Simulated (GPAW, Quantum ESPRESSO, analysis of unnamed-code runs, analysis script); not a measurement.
Records of electronic-structure calculations.

## N_i in AlN (P6_3mc): levels and formation energies (Quantum ESPRESSO)

The cell holds 73 atoms: 36 Al and 37 N. Cell: a = 9.345 Å, b = 9.345 Å, c = 9.978 Å, α = 90.0°, β = 90.0°, γ = 120.0°. It derives from AlN (space group P6_3mc). Nearest the centre at fractional (0.768, 0.717, 0.095): N73 at 0.80 Å, Al70 at 1.66 Å, Al65 at 1.68 Å, Al62 at 1.74 Å, N71 at 1.94 Å, N60 at 2.13 Å, N68 at 2.15 Å, Al33 at 2.63 Å. The cell carries charge −3.

| Item | Value |
| --- | --- |
| method | Quantum ESPRESSO plane-wave DFT, PBEsol, GBRV 1.5 PBEsol potentials; relaxation of all atoms of a defect supercell at fixed charge in a uniform background (and 1 further level or step) |
| program | Quantum ESPRESSO 7.5 and analysis script |
| settings of one run | k points one point (1/4, 1/4, 1/4), cutoff 544.228 eV, 153 bands, potential files N: n_pbesol_v1.2.uspp.F.UPF, Al: al_pbesol_v1.uspp.F.UPF, valence N: 5.0, Al: 3.0 e, potential kinds N: us, Al: us, pp set GBRV 1.5 PBEsol, ecut scale 0.9, cell from relaxed with Quantum ESPRESSO at this level in an earlier run |
| cost | 6 runs, 2.5 h in all on 4 MPI ranks of Arm Neoverse N1, shared host (the runs of this entry) |
| notes | The cell carries charge −3 in a uniform background. The program’s warnings: negative rho. Of the steps between neighbouring charges, (−1/−3) (4.14 eV) lies outside the gap. Where such a step puts a carrier into a host band, it costs more at these k-points than at the band edge (no band-filling term is applied), and its value means little; where the carrier stays bound, the too small gap or a large relaxation puts the step outside. Runs at charge −2 and 0 gave no result, so steps to that charge are missing. What this leaves open: one k-point off the zone centre stands for the whole zone; PBEsol makes the gap too small and tends to spread out bound carriers. |
| gap of the host | 4.08 eV |
| formation energy at charge minus 1, Fermi level at the valence top, the exchanged atoms from their elements | 6.82 eV |

With Quantum ESPRESSO, N_i has no stable level inside the gap between charges −3 and −1 (the lowest state changes at (−1/−3) 4.14 eV), in a gap of 4.08 eV. The largest correction, 1.869 eV at charge −3, is 2.348 eV from the point charge and -0.479 eV from the shift.

[Hosts, paths, dates, database ids (printed as entryN), source tags and the programs' standing remarks are cut or masked in the printed files.]
